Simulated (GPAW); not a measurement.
**A GW run on SnS2 (Berndtite-2T) in GPAW, with inputs changed**

A base run on SnS2 (Berndtite-2T), then changed inputs.

Method: PBE and many-body steps on it, plane waves, in GPAW 26.7.0.

The database entry behind the starting cell differs from later determinations by our own check (c about 0.5 % short), so it need not match the best structure at ambient conditions.

## Step 1: Starting point

It takes space group P-3m1 (No. 164, trigonal). Conventional cell: a = 3.639 Å, b = 3.639 Å, c = 5.868 Å, α = 90.00°, β = 90.00°, γ = 120.00°. Nearest to Sn lie 6 S at 2.56 Å. S has 3 Sn at 2.56 Å nearest. Farther neighbours and most contacts between anions are not listed.

As a file:

```xyz
3
Lattice="3.6390 0.0000 0.0000 -1.8195 3.1515 0.0000 0.0000 0.0000 5.8680" Properties=species:S:1:pos:R:3 pbc="T T T"
Sn    0.0000    0.0000    0.0000
S     0.0000    2.1010    1.4670
S     1.8195    1.0505    4.4010
```

The cell and positions come from the Crystallography Open Database and are kept as given unless a step says otherwise.

## Step 2: Base

This step: GPAW 26.7.0; G0W0 on PBE, plane waves, PAW.

G0W0 replaces the xc potential by the self-energy, built once from these orbitals. Only a window of levels is corrected, while the sums run over the empty bands that the input names.

Contents of run.py:

```python
import json
import numpy as np
from gpaw.mpi import world
from gpaw.response.g0w0 import G0W0

gw = G0W0('full.gpw',
    filename='gw',
    kpts=[0, 22],
    bands=(11, 15),
    ecut=60,
    nbands=71,
    integrate_gamma='WS',
    ppa=True)
gw.calculate()
res = {mode: {k: v for k, v in r.items() if k != 'sigma_eskwn'}
       for mode, r in gw.all_results.items()}

if world.rank == 0:
    with open('result.json', 'w') as f:
        json.dump(res, f, default=lambda x: x.tolist())
```

On the command line:

```bash
$ mpirun -n 4 gpaw python run.py
```

Numbers of over 12 decimals in the logs are rounded to 6 here.

Output:

```text
Using integrator: PointIntegrator
FrequencyGridDescriptor(from 0.000+0.000j to 0.000+27.211j eV, 2 points)
Nonperiodic BCs:  [False False False]
Using integrator: PointIntegrator
FrequencyGridDescriptor(from 0.000+0.000j to 0.000+27.211j eV, 2 points)
Nonperiodic BCs:  [False False False]
  ___  _ _ _
 |   || | | |
 | | || | | |
 |__ ||_____|
 |___|

BZ k-points: Symmetries present (total): 12

  [... matrices ...]
144 k-points: 6 x 6 x 4 Monkhorst-Pack grid + [1/12,1/12,1/8]
24 k-points in the irreducible part of the Brillouin zone
       k-points in crystal coordinates                weights
   0:     0.00000000    0.00000000    0.00000000          1/144
   1:     0.00000000    0.00000000    0.25000000          2/144
   2:     0.00000000    0.00000000    0.50000000          1/144
   3:     0.16666667    0.00000000   -0.25000000          6/144
   4:     0.16666667    0.00000000    0.00000000          6/144
   5:     0.16666667    0.00000000    0.25000000          6/144
   6:     0.16666667    0.00000000    0.50000000          6/144
   7:     0.33333333   -0.16666667    0.00000000          6/144
   8:     0.33333333   -0.16666667    0.25000000         12/144
   9:     0.33333333   -0.16666667    0.50000000          6/144
          ...
  23:     0.50000000    0.50000000    0.50000000          3/144

Distributing spins, k-points and bands (1 x 2 x 4) over 4 processes
Number of blocks: 1

Quasi particle states:
k-points (IBZ indices): [0, 22]
Band range: (11, 15)
  [... matrices ...]
Computational parameters:
Plane wave cut-off: 60 eV
Number of bands: 71
Coulomb cutoff: None
Broadening: 0.1 eV

fxc modes: GW
Kernel: RPA
Using Godby-Needs plasmon-pole approximation:
  Fitting energy: i*E0, E0 = 1.000 Hartree
Summing all q:

Calculating screened Coulomb potential
No Coulomb truncation
FrequencyGridDescriptor(from 0.000+0.000j to 0.000+27.211j eV, 2 points)
Removing empty qpoint cache files...

Calculating chi0 body with:
    Ground state adapter containing:
    Number of spins: 1
    Number of kpoints: 144
    Number of irreducible kpoints: 24
    Number of completely occupied states: 13
    Number of partially occupied states: 13
    Occupied states memory: 1.928101 M / cpu

    Linear response parametrization:
    q_c: [1.3877787807814457e-17, 1.3877787807814457e-17, 0.0]
    Number of frequency points: 2
    Planewave cutoff: 60.0
    Number of bands: 71
    Number of planewaves: 67
    Broadening (eta): 1e-06
    comm.size: 4
    kncomm.size: 4
    blockcomm.size: 1

    Memory estimate of potentially large arrays:
        chi0_wGG: 0.136993 M / cpu
Integrating chi0 body.

Symmetries of q_c:
    Direct symmetries (Uq -> q): 12
    Indirect symmetries (TUq -> q): 0
In total 12 allowed symmetries.

  [... matrices ...]
24 groups of equivalent kpoints. 83.333333% reduction.

Integral kind: response function
Integrating chi0 head and wings.

Symmetries of q_c:
    Direct symmetries (Uq -> q): 12
    Indirect symmetries (TUq -> q): 0
In total 12 allowed symmetries.

  [... matrices ...]
24 groups of equivalent kpoints. 83.333333% reduction.

Integral kind: response function wings

Calculating chi0 body with:
    Ground state adapter containing:
    Number of spins: 1
    Number of kpoints: 144
    Number of irreducible kpoints: 24
    Number of completely occupied states: 13
    Number of partially occupied states: 13
[... the further q-points ...]

Results:
f:      Occupation numbers
eps:     KS-eigenvalues [eV]
vxc:     KS vxc [eV]
exx:     Exact exchange [eV]
sigma:   Self-energies [eV]
dsigma:  Self-energy derivatives
Z:       Renormalization factors
qp:      QP-energies [eV]

k-point 0 (0): (0.000, 0.000, 0.000)                GW
band       f     eps     vxc     exx   sigma  dsigma       Z      qp
                                                                   GW
  11   1.000   4.410 -15.939 -18.320   2.233  -0.287   0.777   4.294
  12   1.000   4.786 -15.788 -18.448   2.488  -0.290   0.775   4.653
  13   0.000   6.766 -15.586 -11.770  -2.781  -0.240   0.806   7.600
  14   0.000   8.428 -12.204  -7.838  -3.616  -0.229   0.814   9.039

k-point 1 (22): (0.500, 0.500, 0.250)                GW
band       f     eps     vxc     exx   sigma  dsigma       Z      qp
                                                                   GW
  11   1.000   4.059 -15.023 -17.884   2.518  -0.291   0.774   3.793
  12   1.000   4.310 -15.700 -18.210   2.299  -0.289   0.776   4.146
  13   0.000   6.263 -14.352 -10.713  -2.691  -0.247   0.802   7.023
  14   0.000   9.347 -11.906  -7.410  -3.750  -0.238   0.808   9.950
```

Elapsed: 72 s, on 4 MPI ranks of Intel Xeon Platinum 8488C (Sapphire Rapids), shared host; peak memory 1.7 GiB; 4.8 min of CPU time.

This step gave:

```yaml
g0w0_gap_on_the_points_computed: 2.370 eV
least_direct_g0w0_gap_on_the_computed_points: 2.877 eV
z_at_the_valence_top: 0.7750
z_at_the_conduction_bottom: 0.8018
starting_gap_on_the_mesh: 1.477 eV
k_of_the_valence_top: 0, 0, 0
k_of_the_conduction_bottom: 0.5, 0.5, 0.25
```

The gap on the mesh goes from 1.48 eV to 2.37 eV, a correction of +0.89 eV.

## Step 3: No empty band in the sums

Edit run.py of step 2 so:

```diff
@@ -9,4 +9,4 @@
     bands=(11, 15),
-    ecut=60,
-    nbands=71,
+    ecut=80,
+    nbands=13,
     integrate_gamma='WS',
```

On the command line:

```bash
$ mpirun -n 4 gpaw python run.py
```

Output:

```text
Using integrator: PointIntegrator
FrequencyGridDescriptor(from 0.000+0.000j to 0.000+27.211j eV, 2 points)
Nonperiodic BCs:  [False False False]
Using integrator: PointIntegrator
FrequencyGridDescriptor(from 0.000+0.000j to 0.000+27.211j eV, 2 points)
Nonperiodic BCs:  [False False False]
  ___  _ _ _
 |   || | | |
 | | || | | |
 |__ ||_____|
 |___|

BZ k-points: Symmetries present (total): 12

  [... matrices ...]
144 k-points: 6 x 6 x 4 Monkhorst-Pack grid + [1/12,1/12,1/8]
24 k-points in the irreducible part of the Brillouin zone
       k-points in crystal coordinates                weights
   0:     0.00000000    0.00000000    0.00000000          1/144
   1:     0.00000000    0.00000000    0.25000000          2/144
   2:     0.00000000    0.00000000    0.50000000          1/144
[...]
9:     0.33333333   -0.16666667    0.50000000          6/144
          ...
  23:     0.50000000    0.50000000    0.50000000          3/144

Distributing spins, k-points and bands (1 x 2 x 4) over 4 processes
Number of blocks: 1

Quasi particle states:
k-points (IBZ indices): [0, 22]
Band range: (11, 15)
  [... matrices ...]
Computational parameters:
Plane wave cut-off: 80 eV
Number of bands: 13
Coulomb cutoff: None
Broadening: 0.1 eV

fxc modes: GW
Kernel: RPA
Using Godby-Needs plasmon-pole approximation:
  Fitting energy: i*E0, E0 = 1.000 Hartree
Summing all q:

Calculating screened Coulomb potential
No Coulomb truncation
FrequencyGridDescriptor(from 0.000+0.000j to 0.000+27.211j eV, 2 points)
Removing empty qpoint cache files...

Calculating chi0 body with:
    Ground state adapter containing:
    Number of spins: 1
    Number of kpoints: 144
    Number of irreducible kpoints: 24
    Number of completely occupied states: 13
[...]
q_c: [1.3877787807814457e-17, 1.3877787807814457e-17, 0.0]
    Number of frequency points: 2
    Planewave cutoff: 80.0
    Number of bands: 13
    Number of planewaves: 111
    Broadening (eta): 1e-06
    comm.size: 4
    kncomm.size: 4
    blockcomm.size: 1

    Memory estimate of potentially large arrays:
        chi0_wGG: 0.376007 M / cpu
Integrating chi0 body.

Symmetries of q_c:
    Direct symmetries (Uq -> q): 12
    Indirect symmetries (TUq -> q): 0
In total 12 allowed symmetries.

  [... matrices ...]
24 groups of equivalent kpoints. 83.333333% reduction.

Integral kind: response function
Integrating chi0 head and wings.

Symmetries of q_c:
    Direct symmetries (Uq -> q): 12
    Indirect symmetries (TUq -> q): 0
In total 12 allowed symmetries.

  [... matrices ...]
24 groups of equivalent kpoints. 83.333333% reduction.

Integral kind: response function wings

Calculating chi0 body with:
    Ground state adapter containing:
    Number of spins: 1
    Number of kpoints: 144
    Number of irreducible kpoints: 24
    Number of completely occupied states: 13
    Number of partially occupied states: 13
[... the further q-points ...]

Results:
f:      Occupation numbers
eps:     KS-eigenvalues [eV]
vxc:     KS vxc [eV]
exx:     Exact exchange [eV]
sigma:   Self-energies [eV]
dsigma:  Self-energy derivatives
Z:       Renormalization factors
qp:      QP-energies [eV]

k-point 0 (0): (0.000, 0.000, 0.000)                GW
band       f     eps     vxc     exx   sigma  dsigma       Z      qp
                                                                   GW
  11   1.000   4.410 -15.939 -18.320     nan     nan     nan     nan
  12   1.000   4.786 -15.788 -18.448     nan     nan     nan     nan
  13   0.000   6.766 -15.586 -11.770     nan     nan     nan     nan
[...]
k-point 1 (22): (0.500, 0.500, 0.250)                GW
band       f     eps     vxc     exx   sigma  dsigma       Z      qp
                                                                   GW
[...]
13   0.000   6.263 -14.352 -10.713     nan     nan     nan     nan
  14   0.000   9.347 -11.906  -7.410     nan     nan     nan     nan
```

Wall time 45 s (4 MPI ranks); peak memory 1.7 GiB; 3 min of CPU time.

The run ended normally, though the input holds a fault or crude settings.

The fault put into this input: no empty band in the sums.

## Step 4: Side by side

Times are wall times on 4 MPI ranks of Intel Xeon Platinum 8488C (Sapphire Rapids), shared host, good to a factor of about two.

```csv
run,mesh,bands,screening cutoff (eV),DFT gap (eV),gap on the mesh (eV),direct (eV),time
base,6×6×4,71,60,1.477,2.370,2.877,72 s
```

## Step 5: Results

```
base         : 2.370 eV
known limits : not at the basis limit; no spin-orbit coupling
```

In words: Bands and cutoff are finite, so the gap is not at the basis limit. The miss can reach some tenths of an eV and take either sign; the mesh is an error of its own. These stock PAW sets were not made for GW. In the G0W0 run levels were corrected at 2 k points alone, so a gap called «on the mesh» is the least over those, and an edge elsewhere would be missed. The many-body steps are scalar-relativistic: spin-orbit coupling is not in them.

[Paths, hosts, dates, memory and timing lines, banners, echoed tables and standing remarks are left out of the program output.]

[Logs are printed without paths, hosts, clocks, repeated set-up lines and the standing remarks that a program may print on its own settings, such as how far it seeks lower states.]

[Runs of the session that timed out or met a known fault of the program may be left out.]

[Hosts, paths, dates, database ids (printed as entryN), source tags and the programs' standing remarks are cut or masked in the printed files.]
